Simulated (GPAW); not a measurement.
## Collinear magnetic orders of NaCrO2 with GPAW

Wanted: the moments of NaCrO2 and the energy of each order that was tried.

Calculated with GPAW 26.7.0; PBE with U = 3.5 eV on Cr d; plane waves with GPAW's PAW setups, scalar-relativistic.

Most raw output is cut from this account.

### 1. The structure

The structure is trigonal, space group R-3m (No. 166). The conventional cell has a = 2.973 Å, b = 2.973 Å, c = 15.965 Å, α = 90.00°, β = 90.00°, γ = 120.00°. Na has 6 O at 2.35 Å nearest. Nearest to Cr lie 6 O at 2.01 Å. Nearest to O lie 3 Cr at 2.01 Å and 3 Na at 2.35 Å. Farther neighbours and most contacts between anions are not listed.

Structure file:

```
Na Cr O
1.0
     1.48625    0.85809    5.32180
    -1.48625    0.85809    5.32180
     0.00000   -1.71617    5.32180
Na Cr O
1 1 2
Direct
  0.50000 0.50000 0.50000
  0.00000 0.00000 0.00000
  0.26720 0.26720 0.26720
  0.73280 0.73280 0.73280
```

The cell comes from a database of computed structures and need not be the stable phase.

### 2. Order 1, typed as ferro +

The parallel start comes first: it fits the smallest cell, keeps the most symmetry and shows whether parallel moments form. A Hubbard U of customary size acts on the open shell; it was not fitted to this crystal.

Contents of order1.py:

```python
import json
import numpy as np
from ase import Atoms
from ase.parallel import paropen, parprint
from gpaw import GPAW

atoms = Atoms(['Na', 'Cr', 'O', 'O'],
    cell=[[1.48625, 0.858087, 5.3218],
         [-1.48625, 0.858087, 5.3218],
         [0.0, -1.716174, 5.3218]],
    scaled_positions=[[0.5, 0.5, 0.5],
         [0.0, 0.0, 0.0],
         [0.26719628, 0.26719628, 0.26719628],
         [0.73280372, 0.73280372, 0.73280372]],
    pbc=True,
    magmoms=[0.0, 3.0, 0.0, 0.0])
atoms.calc = GPAW(mode={'name': 'pw', 'ecut': 700},
    xc='PBE',
    kpts={'size': (10, 10, 10), 'gamma': True},
    occupations={'name': 'fermi-dirac', 'width': 0.05},
    convergence={'density': 1e-05, 'energy': 1e-05},
    maxiter=200,
    setups={'Cr': ':d,3.5'},
    symmetry={'tolerance': 1e-4},
    txt='order1.txt')
e = atoms.get_potential_energy(force_consistent=True)
res = {'free_energy': e, 'energy_sigma0': atoms.get_potential_energy(), 'fermi_energy': atoms.calc.get_fermi_level()}
res['moments'] = atoms.get_magnetic_moments().tolist()
res['total'] = atoms.get_magnetic_moment()
parprint('site moments (muB):', np.round(res['moments'], 3))
parprint(f"total moment: {res['total']:.3f} muB")
parprint(f'free energy: {e:.6f} eV')
atoms.calc.write('order1.gpw')
with paropen('results.json', 'w') as f:
    json.dump(res, f)
```

The run is started by

```bash
OMP_NUM_THREADS=1 mpirun -n 4 gpaw python order1.py > order1.log
```

Run time: 98 s. Hardware: 4 MPI ranks of Intel Xeon Platinum 8488C (Sapphire Rapids), shared host; peak memory 1.3 GiB; 6.5 min of CPU time.

The program warns that the cell vectors are strongly skewed. A reduced cell would be the safer input.

Spin moment in the augmentation sphere by atom:

```csv
atom,spin moment in the augmentation sphere (μB)
Na1,0.00
Cr2,2.87
O3,-0.01
O4,-0.01
```

Read from the output:

```yaml
magnetization: 3 μB
final_state: ferromagnetic
```

After 12 cycles the largest moment stands at 2.87 μB.

### 3. Start 2: antiferro q=(1/2,1/2,1/2) +-

Reversing part of the moments tests the sign of the couplings between them.

The cell is doubled to 8 atoms to hold this order. Its mesh is chosen so that both cells sample the same points.

Contents of order2.py:

```python
import json
import numpy as np
from ase import Atoms
from ase.parallel import paropen, parprint
from gpaw import GPAW

atoms = Atoms(['Na', 'Na', 'Cr', 'Cr', 'O', 'O', 'O', 'O'],
    cell=[[2.9725, 1.716174, 10.6436],
         [0.0, 1.716174, 10.6436],
         [1.48625, -0.858087, 10.6436]],
    scaled_positions=[[0.75, 0.5, 0.5],
         [0.25, 0.5, 0.5],
         [0.0, 0.0, 0.0],
         [0.5, 0.0, 0.0],
         [0.86640186, 0.26719628, 0.26719628],
         [0.36640186, 0.26719628, 0.26719628],
         [0.63359814, 0.73280372, 0.73280372],
         [0.13359814, 0.73280372, 0.73280372]],
    pbc=True,
    magmoms=[0.0, 0.0, 3.0, -3.0, 0.0, 0.0, 0.0, 0.0])
atoms.calc = GPAW(mode={'name': 'pw', 'ecut': 700},
    xc='PBE',
    kpts={'size': (5, 10, 10), 'gamma': True},
    occupations={'name': 'fermi-dirac', 'width': 0.05},
    convergence={'density': 1e-05, 'energy': 1e-05},
    maxiter=200,
    setups={'Cr': ':d,3.5'},
    symmetry={'tolerance': 1e-4},
    txt='order2.txt')
e = atoms.get_potential_energy(force_consistent=True)
res = {'free_energy': e, 'energy_sigma0': atoms.get_potential_energy(), 'fermi_energy': atoms.calc.get_fermi_level()}
res['moments'] = atoms.get_magnetic_moments().tolist()
res['total'] = atoms.get_magnetic_moment()
parprint('site moments (muB):', np.round(res['moments'], 3))
parprint(f"total moment: {res['total']:.3f} muB")
parprint(f'free energy: {e:.6f} eV')
atoms.calc.write('order2.gpw')
with paropen('results.json', 'w') as f:
    json.dump(res, f)
```

The run is started by

```bash
OMP_NUM_THREADS=1 mpirun -n 4 gpaw python order2.py > order2.log
```

Wall time 13 min (4 MPI ranks); peak memory 5.9 GiB.

The run was cut off at its time limit.

The skewed cell forces a large grid; a reduced cell would run far faster.

### 4. Order 3, typed as antiferro q=(0,0,1/2) +-

An opposed order shows whether the pairs that it reverses prefer unlike signs.

This order needs a doubled cell of 8 atoms. Its mesh is chosen so that both cells sample the same points.

Contents of order3.py:

```python
import json
import numpy as np
from ase import Atoms
from ase.parallel import paropen, parprint
from gpaw import GPAW

atoms = Atoms(['Na', 'Na', 'Cr', 'Cr', 'O', 'O', 'O', 'O'],
    cell=[[1.48625, 0.858087, 5.3218],
         [-1.48625, 0.858087, 5.3218],
         [0.0, -3.432348, 10.6436]],
    scaled_positions=[[0.5, 0.5, 0.25],
         [0.5, 0.5, 0.75],
         [0.0, 0.0, 0.0],
         [0.0, 0.0, 0.5],
         [0.26719628, 0.26719628, 0.13359814],
         [0.26719628, 0.26719628, 0.63359814],
         [0.73280372, 0.73280372, 0.36640186],
         [0.73280372, 0.73280372, 0.86640186]],
    pbc=True,
    magmoms=[0.0, 0.0, 3.0, -3.0, 0.0, 0.0, 0.0, 0.0])
atoms.calc = GPAW(mode={'name': 'pw', 'ecut': 700},
    xc='PBE',
    kpts={'size': (10, 10, 5), 'gamma': True},
    occupations={'name': 'fermi-dirac', 'width': 0.05},
    convergence={'density': 1e-05, 'energy': 1e-05},
    maxiter=200,
    setups={'Cr': ':d,3.5'},
    symmetry={'tolerance': 1e-4},
    txt='order3.txt')
e = atoms.get_potential_energy(force_consistent=True)
res = {'free_energy': e, 'energy_sigma0': atoms.get_potential_energy(), 'fermi_energy': atoms.calc.get_fermi_level()}
res['moments'] = atoms.get_magnetic_moments().tolist()
res['total'] = atoms.get_magnetic_moment()
parprint('site moments (muB):', np.round(res['moments'], 3))
parprint(f"total moment: {res['total']:.3f} muB")
parprint(f'free energy: {e:.6f} eV')
atoms.calc.write('order3.gpw')
with paropen('results.json', 'w') as f:
    json.dump(res, f)
```

The run is started by

```bash
OMP_NUM_THREADS=1 mpirun -n 4 gpaw python order3.py > order3.log
```

Wall time 6.5 min (4 MPI ranks); peak memory 2.3 GiB; 26 min of CPU time.

Spin moment in the augmentation sphere by atom:

```csv
atom,spin moment in the augmentation sphere (μB)
Na1,0.00
Na2,0.00
Cr3,2.84
Cr4,-2.84
O5,0.00
O6,0.00
O7,0.00
O8,0.00
```

Read from the output:

```yaml
magnetization: 0 μB
final_state: antiferromagnetic
```

It lies 5.38 meV a seeded atom under the first start, and its largest moment is 2.84 μB against 2.87 μB.

### 5. Order 4, typed as antiferro q=(0,1/2,1/2) +-

The cell is doubled to 8 atoms to hold this order. Its mesh is chosen so that both cells sample the same points.

Contents of order4.py:

```python
import json
import numpy as np
from ase import Atoms
from ase.parallel import paropen, parprint
from gpaw import GPAW

atoms = Atoms(['Na', 'Na', 'Cr', 'Cr', 'O', 'O', 'O', 'O'],
    cell=[[1.48625, 0.858087, 5.3218],
         [-2.9725, 1.716174, 10.6436],
         [-1.48625, -0.858087, 10.6436]],
    scaled_positions=[[0.5, 0.0, 0.5],
         [0.5, 0.5, 0.5],
         [0.0, 0.0, 0.0],
         [0.0, 0.5, 0.0],
         [0.26719628, 0.0, 0.26719628],
         [0.26719628, 0.5, 0.26719628],
         [0.73280372, 0.0, 0.73280372],
         [0.73280372, 0.5, 0.73280372]],
    pbc=True,
    magmoms=[0.0, 0.0, 3.0, -3.0, 0.0, 0.0, 0.0, 0.0])
atoms.calc = GPAW(mode={'name': 'pw', 'ecut': 700},
    xc='PBE',
    kpts={'size': (10, 5, 10), 'gamma': True},
    occupations={'name': 'fermi-dirac', 'width': 0.05},
    convergence={'density': 1e-05, 'energy': 1e-05},
    maxiter=200,
    setups={'Cr': ':d,3.5'},
    symmetry={'tolerance': 1e-4},
    txt='order4.txt')
e = atoms.get_potential_energy(force_consistent=True)
res = {'free_energy': e, 'energy_sigma0': atoms.get_potential_energy(), 'fermi_energy': atoms.calc.get_fermi_level()}
res['moments'] = atoms.get_magnetic_moments().tolist()
res['total'] = atoms.get_magnetic_moment()
parprint('site moments (muB):', np.round(res['moments'], 3))
parprint(f"total moment: {res['total']:.3f} muB")
parprint(f'free energy: {e:.6f} eV')
atoms.calc.write('order4.gpw')
with paropen('results.json', 'w') as f:
    json.dump(res, f)
```

The run is started by

```bash
OMP_NUM_THREADS=1 mpirun -n 4 gpaw python order4.py > order4.log
```

Wall time 17 min (4 MPI ranks); peak memory 3.9 GiB.

The run was cut off at its time limit.

The skewed cell forces a large grid; a reduced cell would run far faster.

### 6. Start 5: no spin polarisation

This run holds no moments, which gives a state to set the others against.

Contents of nospin.py:

```python
import json
import numpy as np
from ase import Atoms
from ase.parallel import paropen, parprint
from gpaw import GPAW

atoms = Atoms(['Na', 'Cr', 'O', 'O'],
    cell=[[1.48625, 0.858087, 5.3218],
         [-1.48625, 0.858087, 5.3218],
         [0.0, -1.716174, 5.3218]],
    scaled_positions=[[0.5, 0.5, 0.5],
         [0.0, 0.0, 0.0],
         [0.26719628, 0.26719628, 0.26719628],
         [0.73280372, 0.73280372, 0.73280372]],
    pbc=True)
atoms.calc = GPAW(mode={'name': 'pw', 'ecut': 700},
    xc='PBE',
    kpts={'size': (10, 10, 10), 'gamma': True},
    occupations={'name': 'fermi-dirac', 'width': 0.05},
    convergence={'density': 1e-05, 'energy': 1e-05},
    maxiter=200,
    setups={'Cr': ':d,3.5'},
    symmetry={'tolerance': 1e-4},
    txt='nospin.txt')
e = atoms.get_potential_energy(force_consistent=True)
res = {'free_energy': e, 'energy_sigma0': atoms.get_potential_energy(), 'fermi_energy': atoms.calc.get_fermi_level()}
parprint(f'free energy: {e:.6f} eV')
atoms.calc.write('nospin.gpw')
with paropen('results.json', 'w') as f:
    json.dump(res, f)
```

The run is started by

```bash
OMP_NUM_THREADS=1 mpirun -n 4 gpaw python nospin.py > nospin.log
```

The job ended after 50 s (4 MPI ranks; peak memory 1.1 GiB).

This step gave:

- final state: non-magnetic (no spin polarisation)

It lies 3557 meV a seeded atom over the first start.

### 7. Ranking

These are free energies at a smearing of 0.05 eV, so its entropy term is in the differences. They are divided by the number of seeded atoms, so that cells of unlike size compare. Wavevectors q in the names are fractions of the reciprocal vectors of the first run's cell.

Orders:

```csv
start,final state,typed order kept,energy over the lowest (meV a seeded atom),largest site moment (μB),net moment (μB a primitive cell),mesh matched,CPU time (s)
ferro +,ferromagnetic,yes,5.38,2.869,3,yes,389.2
"antiferro q=(0,0,1/2) +-",antiferromagnetic,yes,0,2.836,0,yes,1549
no spin polarisation,non-magnetic,-,3562,0,0,yes,200.3
```

### 8. What came out

```
lowest state found                      : antiferromagnetic (typed antiferro q=(0,0,1/2) +-)
largest site moment                     : 2.84 μB
next state                              : ferromagnetic, 5.38 meV a seeded atom higher
run without spin seeds, over the lowest : 3562 meV a seeded atom
```

What this shows: The lowest state found is antiferromagnetic, reached from the start antiferro q=(0,0,1/2) +-, with moments up to 2.84 μB. The next state costs 5.4 meV a seeded atom. 2 starts gave no converged result and are missing from the ranking; a lower order may hide there. Under a U a spinless open shell is left with part-filled orbitals, which the U penalises, so its energy is no clean measure of what the moments gain. Only 5 starts are shown; other collinear patterns, canted and longer-period orders are not.

[Logs and program files are shortened in this print: banners, set-up blocks, solver, clock and traceback lines can be left out without a mark of their own.]

[Logs are printed without paths, hosts, clocks, repeated set-up lines and the standing remarks that a program may print on its own settings, such as how far it seeks lower states.]

[Hosts, paths, dates, database ids (printed as entryN), source tags and the programs' standing remarks are cut or masked in the printed files.]

[Where a cell is said to come from a database of computed structures, the database is the Materials Project.]
